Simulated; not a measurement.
# K2PtBr6 (Fm-3m): from the cell to its phonons, part 2 of 2

Task: relax K2PtBr6 (Fm-3m), then find its harmonic phonons.

DFT PBEsol, scalar-relativistic, plane waves, PAW.

So far. Step 3 (Tight relaxation): The largest force component left is 0.16 meV/Å and the pressure is -0.001 GPa, within the tolerances set. The cell now holds 29.91 Å³/atom. The relaxed cell has a = 10.249 Å (conventional setting).

The database entry behind the starting cell is an old determination (1931), so it need not match the best structure at ambient conditions.

## 4. Linear response at the zone centre

The zone centre is the only wavevector solved here; it holds the modes that light can see, as far as symmetry allows. No field response is asked.

Input file input.yaml:

```yaml
crystal:
  lattice:
    - [0.0, 5.1246232573, 5.1246232573]
    - [5.1246232573, 0.0, 5.1246232573]
    - [5.1246232573, 5.1246232573, 0.0]
  atoms:
    - { symbol: K, position: [0.25, 0.25, 0.25] }
    - { symbol: K, position: [0.75, 0.75, 0.75] }
    - { symbol: Pt, position: [0.0, 0.0, 0.0] }
    - { symbol: Br, position: [0.7592153273, 0.2407846727, 0.2407846727] }
    - { symbol: Br, position: [0.2407846727, 0.7592153273, 0.2407846727] }
    - { symbol: Br, position: [0.2407846727, 0.7592153273, 0.7592153273] }
    - { symbol: Br, position: [0.7592153273, 0.2407846727, 0.7592153273] }
    - { symbol: Br, position: [0.2407846727, 0.2407846727, 0.7592153273] }
    - { symbol: Br, position: [0.7592153273, 0.7592153273, 0.2407846727] }
kpoints:
  mp_grid: { grid: [4, 4, 4] }
hamiltonian:
  xc: pbesol
scf:
  occupations: { method: fixed }
output:
  eigenvalues: true
phonons:
  method: dfpt
```

Run with:

```console
dft run input.yaml --threads 16 --pin off --max-ram 61440MiB --backend cuda --events-out ev --progress --plain --runs-dir out
```

Numbers of over 12 decimals in the logs are rounded to 6 here.

Output:

```text
zone centre: on kpoints.mp_grid the ground state, and the responses unless they are solved on pairs of k-points, stand on 24 of the mesh's 64 k-points, reduced under 2 symmetry operations, with k and −k counted as one. Each operation leaves every solved displacement unchanged or reverses it
[...]
GPU FFT provider: cuFFT
GPU libraries: cuBLAS 13.8.1, cuFFT 12.4.0, cuSOLVER 12.3.2
[...]
Crystal: 9 atoms, lattice volume = 269.163 Å³
Basis set: ecut = 420 eV, 5209 PW (Γ), exchange–correlation on 100×100×100 points (8 copies of the dense FFT grid, shifted against one another)
Bands: 48, of which v1, the nominal top of the filled ones, is band 39 counted from 1 (38 counted from 0)
Symmetry: 48 space group operations
k-points: 24 of 64 (irreducible under 2 space group operations, time reversal used)
[...]
GPU buffer pool allocated for 125000 grid points (all kernels)
[...]
SCF iter   1: F=—  HF=-31843.653790 eV  |F-HF|=—  |Δ(HF+E_count)|=         —  Δρ=2.24e-3  dr2=1.47e-2  ethr=1.77e-3  ⟨swp⟩=5.1  Hψ=3887  notcnv=0  defer=166
[...]
SCF iter   9: F=-31843.660570 eV  HF=-31843.660570 eV  |F-HF|=3.27e-11  |Δ(HF+E_count)|=   1.30e-9  Δρ=1.25e-7  dr2=4.84e-11  ethr=1.00e-12  ⟨swp⟩=23.2  Hψ=11491  notcnv=0
SCF 1 converged in 9 iterations: F = -31843.660570 eV  dr2 = 4.84e-11
[...]
NSCF: frozen V_eff on 8 k-points
[...]
DFPT response loops at q = (0, 0, 0) (fractional): preconditioner auto → Resta (q_TF=auto, 2.219 Å⁻¹)  ε∞=7.8 (no band partly filled); β = 1.00, the filter's whole step (`scf.mixing.beta` (0.50) is not read by the response loops at its default; to damp them type it under 1.00, their step now; it binds the ground state too); Anderson in place of MSR1; while a model of the screening serves, it and β = 1 on shorter waves in the place of filter and β
SCF converged after 9 iterations
Free energy (F): -31843.660570 eV
[...]
Internal energy: -31843.660570 eV  (E = F + TS)
E sigma→0 (E₀):  -31843.660570 eV
Fermi energy:    3.521325 eV
[...]
--- Band table (eV; the first three rows and the last of 24) ---
  k-point 0: bands = [... 35 lower, 3.0235, 3.5213, 3.5213, 3.5213, 5.8758, 5.8758, 7.8391, 7.9012, ... 5 higher]
  k-point 1: bands = [... 35 lower, 2.9887, 3.2449, 3.2449, 3.3702, 5.6486, 5.6486, 8.3686, 8.6762, ... 5 higher]
  k-point 2: bands = [... 35 lower, 2.9433, 2.9897, 2.9897, 3.1368, 5.4785, 5.4785, 9.2612, 9.6670, ... 5 higher]
  k-point 23: bands = [... 35 lower, 2.8126, 3.2742, 3.2742, 3.4945, 4.5060, 5.8580, 9.7834, 10.0684, ... 5 higher]
--- Phonons (Γ-DFPT): 4 representative perturbations + reference (Σ response iterations 18) ---
  ASR residual: 2.332e-4 → 0.000e0 eV/Å²; symmetrization residual: 2.979e-8 eV/Å²
  ASR residual per site (eV/Å²): 5.63e-5 5.63e-5 2.33e-4 1.30e-4 1.30e-4 1.30e-4 1.30e-4 1.30e-4 1.30e-4
  Γ frequencies (cm⁻¹): -26.99 -26.99 -26.99 0.00 0.00 0.00 53.44 53.44 53.44 56.61 56.61 56.61 76.68 76.68 76.68 94.83 94.83 94.83 112.31 112.31 112.31 190.16 190.16 211.68 238.78 238.78 238.78
  non-analytic LO–TO correction: not included (Born effective charges unavailable; polar crystals: no LO–TO splitting at Γ)
```

Wall time 3 s (1 × NVIDIA GB200 with 16 threads of Arm Neoverse V2, shared host); peak memory 2 GiB.

This step gave:

```
sum-rule residual before enforcement                    : 2.33e-4 eV/Å²
point group                                             : m-3m
highest optical mode at the zone centre (no LO-TO term) : 238.8 cm⁻¹
lowest optical zone-centre mode                         : -26.99 cm⁻¹
```

Without the LO-TO term. Patterns of degenerate modes are one choice out of their space. Modes at Γ, with each element's share of the kinetic energy (negative means imaginary):

| mode | frequency (cm⁻¹) | symmetry | K % | Pt % | Br % |
| --- | --- | --- | --- | --- | --- |
| 1 | -27.0 | T1g | 0 | 0 | 100 |
| 2 | -27.0 | T1g | 0 | 0 | 100 |
| 3 | -27.0 | T1g | 0 | 0 | 100 |
| 4 | 0.0 | acoustic | 10 | 26 | 64 |
| 5 | 0.0 | acoustic | 10 | 26 | 64 |
| 6 | 0.0 | acoustic | 10 | 26 | 64 |
| 7 | 53.4 | T1u | 89 | 5 | 6 |
| 8 | 53.4 | T1u | 89 | 5 | 6 |
| 9 | 53.4 | T1u | 89 | 5 | 6 |
| 10 | 56.6 | T2g | 98 | 0 | 2 |
| 11 | 56.6 | T2g | 98 | 0 | 2 |
| 12 | 56.6 | T2g | 98 | 0 | 2 |
| 13 | 76.7 | T2u | 0 | 0 | 100 |
| 14 | 76.7 | T2u | 0 | 0 | 100 |
| 15 | 76.7 | T2u | 0 | 0 | 100 |
| 16 | 94.8 | T2g | 2 | 0 | 98 |
| 17 | 94.8 | T2g | 2 | 0 | 98 |
| 18 | 94.8 | T2g | 2 | 0 | 98 |
| 19 | 112.3 | T1u | 1 | 18 | 81 |
| 20 | 112.3 | T1u | 1 | 18 | 81 |
| 21 | 112.3 | T1u | 1 | 18 | 81 |
| 22 | 190.2 | Eg | 0 | 0 | 100 |
| 23 | 190.2 | Eg | 0 | 0 | 100 |
| 24 | 211.7 | A1g | 0 | 0 | 100 |
| 25 | 238.8 | T1u | 0 | 51 | 49 |
| 26 | 238.8 | T1u | 0 | 51 | 49 |
| 27 | 238.8 | T1u | 0 | 51 | 49 |

Displacements in mode 1 (-27.0 cm⁻¹), the largest set to 1:
```
K1   0.00  0.00  0.00
K2   0.00  0.00  0.00
Pt3  0.00  0.00  0.00
Br4  0.00 -0.12  0.29
Br5  0.12  0.00  1.00
Br6  0.00  0.12 -0.29
Br7 -0.12  0.00 -1.00
Br8 -0.29 -1.00  0.00
Br9  0.29  1.00  0.00
```

Displacements in mode 7 (53.4 cm⁻¹), the largest set to 1:
```
K1   0.22  1.00 -0.92
K2   0.22  1.00 -0.92
Pt3 -0.03 -0.14  0.13
Br4 -0.03 -0.08  0.08
Br5 -0.02 -0.15  0.08
Br6 -0.03 -0.08  0.08
Br7 -0.02 -0.15  0.08
Br8 -0.02 -0.08  0.14
Br9 -0.02 -0.08  0.14
```

Before it was imposed, the acoustic sum rule was missed by 2.3e-4 eV/Å². Small misses are needed for a sound result but don't prove that mesh and cutoff are converged. The lowest optical mode is imaginary, 27.0i cm⁻¹, so the energy falls along it.

## 5. Results

| Quantity | Value |
| --- | --- |
| space group after relaxation (within 0.01 Å) | Fm-3m |
| volume per atom | 29.9 Å³ |
| gap on the k-mesh | 0.985 eV |
| highest optical mode at the zone centre (no LO-TO term) | 239 cm⁻¹ |
| lowest optical zone-centre mode | -27.0 cm⁻¹ |
| imaginary modes at Γ (the only wavevector solved) | yes |

In words: A zone-centre mode is imaginary (27.0i cm⁻¹), so this structure is not a minimum of the energy. Without the field, the optical modes at Γ span -27 to 239 cm⁻¹ (negative means imaginary). No dispersion was computed. Spin-orbit coupling is left out, which can matter for the heavy elements here. These are harmonic frequencies at zero temperature: anharmonic shifts, linewidths and thermal expansion are left out.

Calculation against experiment:

```
                                    quantity  measured   PBEsol, PAW
    Raman mode, nu5 T2g Br-Pt-Br bend (cm⁻¹)       112  95 (-15.3 %)
     Raman mode, nu2 Eg Pt-Br stretch (cm⁻¹)       206  190 (-7.7 %)
Raman mode, nu1 A1g symmetric Pt-Br … (cm⁻¹)       223  212 (-5.1 %)
```

Measured values from pmc:9171826 (2022).

Verdict: Measured modes were matched to the nearest mode of that symmetry; at PBEsol, PAW, 3 of them have a partner, and the computed frequencies miss them by 9.4 % on average (mean signed -9.4 %), which is a clear miss. The grades are ours: good and fair within 3 and 7 % for the Raman mode. For Raman mode the calculation has a static lattice, without zero-point motion or thermal expansion.

[Logs are printed without paths, hosts, clocks, repeated set-up lines and the standing remarks that a program may print on its own settings, such as how far it seeks lower states.]

[Hosts, paths, dates, database ids (printed as entryN), source tags and the programs' standing remarks are cut or masked in the printed files.]
